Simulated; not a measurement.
# A single-molecule junction: para-terphenylene with thiolate ends, between Au (111) faces with pyramids

Where do the molecule's levels lie against the Fermi level, and what passes?

The experiment to be reproduced. For 4,4''-tribenzenedithiol between gold the thermopower was measured as +14.2 μV/K at room temperature (Reddy et al., Science (2007), as cited in arXiv:1509.02817).

Program: an electronic-structure code. Level of theory: DFT PBE, plane waves, PAW; relaxation of a junction, electrodes held but for their tips, in the first sound run; inputs show where later runs differ. Results are calculated unless marked as measured.

## (1) The structure

The cell holds 121 atoms: 89 Au, 2 S, 18 C and 12 H. Cell: a = 8.825 Å, b = 8.825 Å, c = 44.739 Å, α = 90.0°, β = 90.0°, γ = 60.0°. Electrodes: Au (111) 3x3 face with a four-atom pyramid; the apex atoms were set 16.254 Å apart; the free molecule is Sc1ccc(-c2ccc(-c3ccc(S)cc3)cc2)cc1. Regions: lower lead, 49 atoms (49 Au); bridge, 32 atoms (2 S, 18 C and 12 H); upper lead, 40 atoms (40 Au). The structure is stacked along c, and the current runs across the ab planes.

## (2) Relaxing the junction

The bridge and the electrodes' tips relax, while 81 atoms stay at the lead's spacing, so that the ends still repeat as a lead.

input.yaml reads:

```yaml
crystal:
  lattice:
    - [8.8246926292, 0.0, 0.0]
    - [4.4123463146, 7.6424079975, 0.0]
    - [0.0, 0.0, 44.7389410125]
  atoms:
    - { symbol: Au, position: [0.5, 0.5, 0.0] }
    - { symbol: Au, position: [0.5, 0.833333333, 0.0] }
    - { symbol: Au, position: [0.5, 0.166666667, 0.0] }
    - { symbol: Au, position: [0.833333333, 0.5, 0.0] }
    - { symbol: Au, position: [0.833333333, 0.833333333, 0.0] }
    - { symbol: Au, position: [0.833333333, 0.166666667, 0.0] }
    - { symbol: Au, position: [0.166666667, 0.5, 0.0] }
    - { symbol: Au, position: [0.166666667, 0.833333333, 0.0] }
    - { symbol: Au, position: [0.166666667, 0.166666667, 0.0] }
    - { symbol: Au, position: [0.611111111, 0.611111111, 0.053684264] }
    - { symbol: Au, position: [0.611111111, 0.944444444, 0.053684264] }
    - { symbol: Au, position: [0.611111111, 0.277777778, 0.053684264] }
    - { symbol: Au, position: [0.944444444, 0.611111111, 0.053684264] }
    - { symbol: Au, position: [0.944444444, 0.944444444, 0.053684264] }
    - { symbol: Au, position: [0.944444444, 0.277777778, 0.053684264] }
    - { symbol: Au, position: [0.277777778, 0.611111111, 0.053684264] }
    - { symbol: Au, position: [0.277777778, 0.944444444, 0.053684264] }
    - { symbol: Au, position: [0.277777778, 0.277777778, 0.053684264] }
    - { symbol: Au, position: [0.722222222, 0.722222222, 0.107368528] }
    - { symbol: Au, position: [0.722222222, 0.055555556, 0.107368528] }
    - { symbol: Au, position: [0.722222222, 0.388888889, 0.107368528] }
    - { symbol: Au, position: [0.055555556, 0.722222222, 0.107368528] }
    - { symbol: Au, position: [0.055555556, 0.055555556, 0.107368528] }
    - { symbol: Au, position: [0.055555556, 0.388888889, 0.107368528] }
    - { symbol: Au, position: [0.388888889, 0.722222222, 0.107368528] }
    - { symbol: Au, position: [0.388888889, 0.055555556, 0.107368528] }
    - { symbol: Au, position: [0.388888889, 0.388888889, 0.107368528] }
    - { symbol: Au, position: [0.833333333, 0.833333333, 0.161052792] }
    - { symbol: Au, position: [0.833333333, 0.166666667, 0.161052792] }
    - { symbol: Au, position: [0.833333333, 0.5, 0.161052792] }
[... 85 atom lines left out ...]
    - { symbol: Au, position: [0.055555556, 0.722222222, 0.946315736] }
    - { symbol: Au, position: [0.055555556, 0.055555556, 0.946315736] }
    - { symbol: Au, position: [0.055555556, 0.388888889, 0.946315736] }
    - { symbol: Au, position: [0.388888889, 0.722222222, 0.946315736] }
    - { symbol: Au, position: [0.388888889, 0.055555556, 0.946315736] }
    - { symbol: Au, position: [0.388888889, 0.388888889, 0.946315736] }
kpoints:
  mp_grid: { grid: [2, 2, 1] }
scf:
  occupations: { method: fermi_dirac, width: 0.1 }
hamiltonian:
  xc: pbe
relax:
  constraints:
    - { sites: [0, 1, 2, 3, 4, 5, 6, 7, 8, 9, 10, 11, 12, 13, 14, 15, 16, 17, 18, 19, 20, 21, 22, 23, 24, 25, 26, 27, 28, 29, 30, 31, 32, 33, 34, 35, 36, 37, 38, 39, 40, 41, 42, 43, 44, 85, 86, 87, 88, 89, 90, 91, 92, 93, 94, 95, 96, 97, 98, 99, 100, 101, 102, 103, 104, 105, 106, 107, 108, 109, 110, 111, 112, 113, 114, 115, 116, 117, 118, 119, 120] }
  f_tol: 0.05
  max_steps: 35
```

Run with:

```console
$ dft run input.yaml --threads 16 --pin off --max-ram 61440MiB --backend cuda --events-out ev --progress --plain --runs-dir out
```

Numbers of over 12 decimals in the logs are rounded to 6 here.

What it wrote:

```text
Engine: dft, aarch64-unknown-linux-gnu
Pseudopotentials: kind: paw
Pseudopotential: Au, paw, valence charge 19, recommended cutoff 420 eV (normal), Au.paw
Pseudopotential: S, paw, valence charge 6, recommended cutoff 420 eV (normal), S.paw
Pseudopotential: C, paw, valence charge 4, recommended cutoff 420 eV (normal), C.paw
Pseudopotential: H, paw, valence charge 1, recommended cutoff 420 eV (normal), H.paw
Functional definition: PBE
  parameter kappa = 0.804
  parameter beta = 0.066725
  exchange = pbe_x(kappa = kappa, mu = beta*pi^2/3)
  correlation = pbe_c(beta = beta)
[...]
Crystal: 121 atoms, lattice volume = 3017.279 Å³
Basis set: ecut = 420 eV, 59015 PW (Γ), exchange–correlation on 120×120×600 points (8 copies of the dense FFT grid, shifted against one another)
Bands: 1073, of which v1, the nominal top of the filled ones, is band 894 counted from 1 (893 counted from 0)
Symmetry: 1 space group operations
Space group: P1 (ITA 1), of the structure as read, at distance tolerance 1.4e-4 Å
k-points: 4
Non-local potential: Au, projectors of the file, l = 0: 3, l = 1: 2, l = 2: 2, l = 3: 1
Non-local potential: S, projectors of the file, l = 0: 2, l = 1: 2, l = 2: 2
Non-local potential: C, projectors of the file, l = 0: 2, l = 1: 2, l = 2: 1
Non-local potential: H, projectors of the file, l = 0: 2, l = 1: 1
PAW form: soft (Blöchl's): semilocal exchange-correlation on the pseudo side does not see the compensation charge
PAW one-centre angular grid: Au, 590 points (default); XC on 64 Gauss nodes
PAW one-centre angular grid: S, 110 points (default); XC on 64 Gauss nodes
PAW one-centre angular grid: C, 110 points (default); XC on 64 Gauss nodes
PAW one-centre angular grid: H, 110 points (default); XC on 64 Gauss nodes
Initial density: superposition of atomic densities (neutral atoms: chi_scale 0, normalization atom), corrected by the library's trained network
Initial wavefunctions: pseudopotential atomic-orbital guess
[...]
Functional: x = pbe(κ = 0.804, μ = 0.219515), c = pbe(β = 0.066725)
SCF iter   1: F=—  HF=-1176788.704707 eV  |F-HF|=—  |Δ(HF+E_count)|=         —  Δρ=4.29e-3  dr2=3.47e1  ethr=1.77e-3  ⟨swp⟩=6.0  Hψ=16102  notcnv=0  defer=267
preconditioner: auto → LDOS  [metal: Δε(μ)=0.005 eV  Ē_g=8.964 eV  σ=0.100 eV  W_gap=0.01  n_scr=802 (ndim 8)  ℏωp=22.2 eV  f_vac=0.365  D(μ)=47.67/eV (n_scr^D=258)  β→1.0]
SCF iter   2: F=—  HF=-1176788.415670 eV  |F-HF|=—  |Δ(HF+E_count)|=   2.89e-1  Δρ=5.15e-3  dr2=1.49e1  ethr=1.77e-3  ⟨swp⟩=2.0  Hψ=4943  notcnv=0  defer=459
[...]
SCF iter  10: F=-1176788.057092 eV  HF=-1176788.057117 eV  |F-HF|=2.47e-5  |Δ(HF+E_count)|=   5.22e-6  Δρ=6.23e-6  dr2=2.53e-5  ethr=3.50e-9  ⟨swp⟩=2.0  Hψ=11560  notcnv=0
SCF 1 converged in 10 iterations: F = -1176788.057092 eV  dr2 = 2.53e-5
  greatest PAW one-centre occupation: 1.000 electrons in one spin orbital (limit 2), on the Au atom at site 89 (counted from 0), in its partial waves of l = 0
relax step   1: F+E_penalty+E_count = -1176788.05709210 eV  Δ(F+E_penalty+E_count) = +0.000e0 eV  max|allowed force component| = 1.314e0 eV/Å  Δτ_max = 0.0000 Å  (10 SCF iters, dr2 threshold 6.25e-5 eV, accepted)
[...]
iter 1 solved again at ethr=3.00e-5 eV; its pass at ethr=3.10e-3 eV (dr2=5.35e-1 eV) is discarded
SCF iter   1: F=—  HF=-1176788.987534 eV  |F-HF|=—  |Δ(HF+E_count)|=         —  Δρ=3.80e-3  dr2=3.83e-1  ethr=3.00e-5  ⟨swp⟩=2.0  Hψ=15615  notcnv=0  defer=515
preconditioner: auto → LDOS  [metal: Δε(μ)=0.020 eV  Ē_g=9.168 eV  σ=0.100 eV  W_gap=0.05  n_scr=802 (ndim 8)  ℏωp=22.2 eV  f_vac=0.368  D(μ)=43.79/eV (n_scr^D=202)  β→1.0]
SCF iter   2: F=—  HF=-1176788.987948 eV  |F-HF|=—  |Δ(HF+E_count)|=   4.14e-4  Δρ=2.20e-3  dr2=2.38e-1  ethr=2.14e-5  ⟨swp⟩=3.0  Hψ=8123  notcnv=0  defer=515
[...]
SCF iter   6: F=-1176788.935113 eV  HF=-1176788.935126 eV  |F-HF|=1.30e-5  |Δ(HF+E_count)|=   4.78e-6  Δρ=1.78e-5  dr2=1.86e-5  ethr=5.60e-9  ⟨swp⟩=2.0  Hψ=13637  notcnv=0
SCF 2 converged in 6 iterations: F = -1176788.935113 eV  dr2 = 1.86e-5
relax step   2: F+E_penalty+E_count = -1176788.93511339 eV  Δ(F+E_penalty+E_count) = -8.780e-1 eV  max|allowed force component| = 5.155e-1 eV/Å  Δτ_max = 0.1999 Å  (6 SCF iters, dr2 threshold 1.00e-4 eV, accepted)
[...]
relax step   3: F+E_penalty+E_count = -1176789.28129220 eV  Δ(F+E_penalty+E_count) = -3.462e-1 eV  max|allowed force component| = 2.699e-1 eV/Å  Δτ_max = 0.1950 Å  (6 SCF iters, dr2 threshold 1.66e-5 eV, accepted)
[...]
relax step   4: F+E_penalty+E_count = -1176789.34778025 eV  Δ(F+E_penalty+E_count) = -6.649e-2 eV  max|allowed force component| = 1.255e-1 eV/Å  Δτ_max = 0.0894 Å  (6 SCF iters, dr2 threshold 1.12e-5 eV, accepted)
[...]
relax step   5: F+E_penalty+E_count = -1176789.38493169 eV  Δ(F+E_penalty+E_count) = -3.715e-2 eV  max|allowed force component| = 8.571e-2 eV/Å  Δτ_max = 0.1465 Å  (7 SCF iters, dr2 threshold 3.40e-6 eV, accepted)
[...]
relax step   6: F+E_penalty+E_count = -1176789.39881088 eV  Δ(F+E_penalty+E_count) = -1.388e-2 eV  max|allowed force component| = 1.622e-1 eV/Å  Δτ_max = 0.1742 Å  (9 SCF iters, accepted)
[...]
relax step   7: F+E_penalty+E_count = -1176789.40453750 eV  Δ(F+E_penalty+E_count) = -5.727e-3 eV  max|allowed force component| = 1.242e-1 eV/Å  Δτ_max = 0.0933 Å  (6 SCF iters, dr2 threshold 1.23e-5 eV, accepted)
[...]
relax step   8: F+E_penalty+E_count = -1176789.41159667 eV  Δ(F+E_penalty+E_count) = -7.059e-3 eV  max|allowed force component| = 3.956e-2 eV/Å  Δτ_max = 0.0361 Å  (5 SCF iters, dr2 threshold 9.05e-6 eV, accepted)
[...]
relax step   9: F+E_penalty+E_count = -1176789.41159777 eV  Δ(F+E_penalty+E_count) = -1.099e-6 eV  max|allowed force component| = 3.944e-2 eV/Å  Δτ_max = 0.0000 Å  (4 SCF iters, accepted)
[...]
- { symbol: C, position: [0.525819, 0.522446, 0.530603] }
    - { symbol: C, position: [0.363803, 0.629878, 0.516615] }
    - { symbol: C, position: [0.338569, 0.607836, 0.486709] }
    - { symbol: C, position: [0.552655, 0.545991, 0.562218] }
    - { symbol: C, position: [0.716375, 0.514389, 0.572637] }
    - { symbol: C, position: [0.742283, 0.536070, 0.602533] }
    - { symbol: C, position: [0.603685, 0.591888, 0.623058] }
    - { symbol: C, position: [0.439135, 0.625023, 0.612853] }
    - { symbol: C, position: [0.414891, 0.601984, 0.582960] }
    - { symbol: S, position: [0.641542, 0.629277, 0.660060] }
    - { symbol: H, position: [0.668736, 0.331281, 0.371316] }
    - { symbol: H, position: [0.712474, 0.375282, 0.424511] }
    - { symbol: H, position: [0.175954, 0.525189, 0.443096] }
    - { symbol: H, position: [0.130246, 0.489386, 0.389593] }
    - { symbol: H, position: [0.741755, 0.264315, 0.470736] }
    - { symbol: H, position: [0.786582, 0.303633, 0.523828] }
    - { symbol: H, position: [0.258298, 0.735623, 0.529263] }
    - { symbol: H, position: [0.213471, 0.696303, 0.476172] }
    - { symbol: H, position: [0.824104, 0.474741, 0.556903] }
    - { symbol: H, position: [0.869818, 0.510539, 0.610406] }
    - { symbol: H, position: [0.331324, 0.668661, 0.628683] }
    - { symbol: H, position: [0.287580, 0.624665, 0.575488] }
    - { symbol: Au, position: [0.514255, 0.513116, 0.690364] }
    - { symbol: Au, position: [0.619905, 0.618607, 0.737519] }
    - { symbol: Au, position: [0.275831, 0.601811, 0.735243] }
    - { symbol: Au, position: [0.601663, 0.276637, 0.735226] }
    - { symbol: Au, position: [0.388888889, 0.388889, 0.785262944] }
    - { symbol: Au, position: [0.388889, 0.722222, 0.785262944] }
    - { symbol: Au, position: [0.388889, 0.055555556, 0.785262944] }
    - { symbol: Au, position: [0.722222, 0.388889, 0.785262944] }
    - { symbol: Au, position: [0.722222, 0.722222, 0.785262944] }
    - { symbol: Au, position: [0.722222222, 0.055555556, 0.785262944] }
    - { symbol: Au, position: [0.055556, 0.388889, 0.785262944] }
    - { symbol: Au, position: [0.055556, 0.722222, 0.785262944] }
    - { symbol: Au, position: [0.055556, 0.055555556, 0.785262944] }
    - { symbol: Au, position: [0.500000, 0.5, 0.838947208] }
    - { symbol: Au, position: [0.5, 0.833333, 0.838947208] }
    - { symbol: Au, position: [0.5, 0.166667, 0.838947208] }
    - { symbol: Au, position: [0.833333, 0.5, 0.838947208] }
    - { symbol: Au, position: [0.833333, 0.833333, 0.838947208] }
    - { symbol: Au, position: [0.833333333, 0.166667, 0.838947208] }
    - { symbol: Au, position: [0.166667, 0.5, 0.838947208] }
    - { symbol: Au, position: [0.166666667, 0.833333, 0.838947208] }
    - { symbol: Au, position: [0.166667, 0.166667, 0.838947208] }
    - { symbol: Au, position: [0.611111111, 0.611111, 0.892631472] }
    - { symbol: Au, position: [0.611111, 0.944444, 0.892631472] }
    - { symbol: Au, position: [0.611111, 0.277778, 0.892631472] }
    - { symbol: Au, position: [0.944444, 0.611111, 0.892631472] }
    - { symbol: Au, position: [0.944444, 0.944444, 0.892631472] }
    - { symbol: Au, position: [0.944444, 0.277778, 0.892631472] }
    - { symbol: Au, position: [0.277777778, 0.611111, 0.892631472] }
    - { symbol: Au, position: [0.277778, 0.944444, 0.892631472] }
    - { symbol: Au, position: [0.277778, 0.277778, 0.892631472] }
    - { symbol: Au, position: [0.722222, 0.722222, 0.946315736] }
    - { symbol: Au, position: [0.722222222, 0.055555556, 0.946315736] }
    - { symbol: Au, position: [0.722222, 0.388889, 0.946315736] }
    - { symbol: Au, position: [0.055556, 0.722222, 0.946315736] }
    - { symbol: Au, position: [0.055556, 0.055555556, 0.946315736] }
    - { symbol: Au, position: [0.055556, 0.388889, 0.946315736] }
    - { symbol: Au, position: [0.388889, 0.722222, 0.946315736] }
    - { symbol: Au, position: [0.388889, 0.055555556, 0.946315736] }
    - { symbol: Au, position: [0.388888889, 0.388889, 0.946315736] }
```

Wall time 25 s (1 × NVIDIA GB200 with 16 threads of Arm Neoverse V2, shared host); peak memory 2.3 GiB; 75 s of CPU time.

This run has no spin polarisation although its electron count is odd.

The steps of the relaxation:

```csv
step,energy less that of the first step (eV),largest force component (eV/Å)
1,0.0000,1.3139
2,-0.8780,0.5155
3,-1.2242,0.2699
4,-1.2907,0.1255
5,-1.3278,0.0857
6,-1.3417,0.1622
7,-1.3474,0.1242
8,-1.3545,0.0396
9,-1.3545,0.0394
```

The atoms that moved most (Å):

```csv
atom,dx,dy,dz,length
H74,0.396,0.271,-0.143,0.501
H76,-0.396,-0.271,0.143,0.501
H75,0.357,0.244,-0.115,0.447
H77,-0.357,-0.244,0.115,0.447
Au49,-0.184,-0.100,-0.390,0.442
Au82,0.184,0.100,0.390,0.442
H73,0.139,0.327,-0.104,0.370
H79,-0.139,-0.326,0.104,0.370
```

This step gave:

- energy at zero smearing: -1176788.6935 eV

The largest force component on a free atom ends at 0.039 eV/Å, under the limit of 0.05. The apex atoms end 17.04 Å apart, and their nearest bridge atoms lie at 2.30 Å (Au–S) and 2.30 Å (Au–S).

(Part 1 of 3 ends here.)

[Logs are printed without paths, hosts, clocks, repeated set-up lines and the standing remarks that a program may print on its own settings, such as how far it seeks lower states.]

[Hosts, paths, dates, database ids (printed as entryN), source tags and the programs' standing remarks are cut or masked in the printed files.]
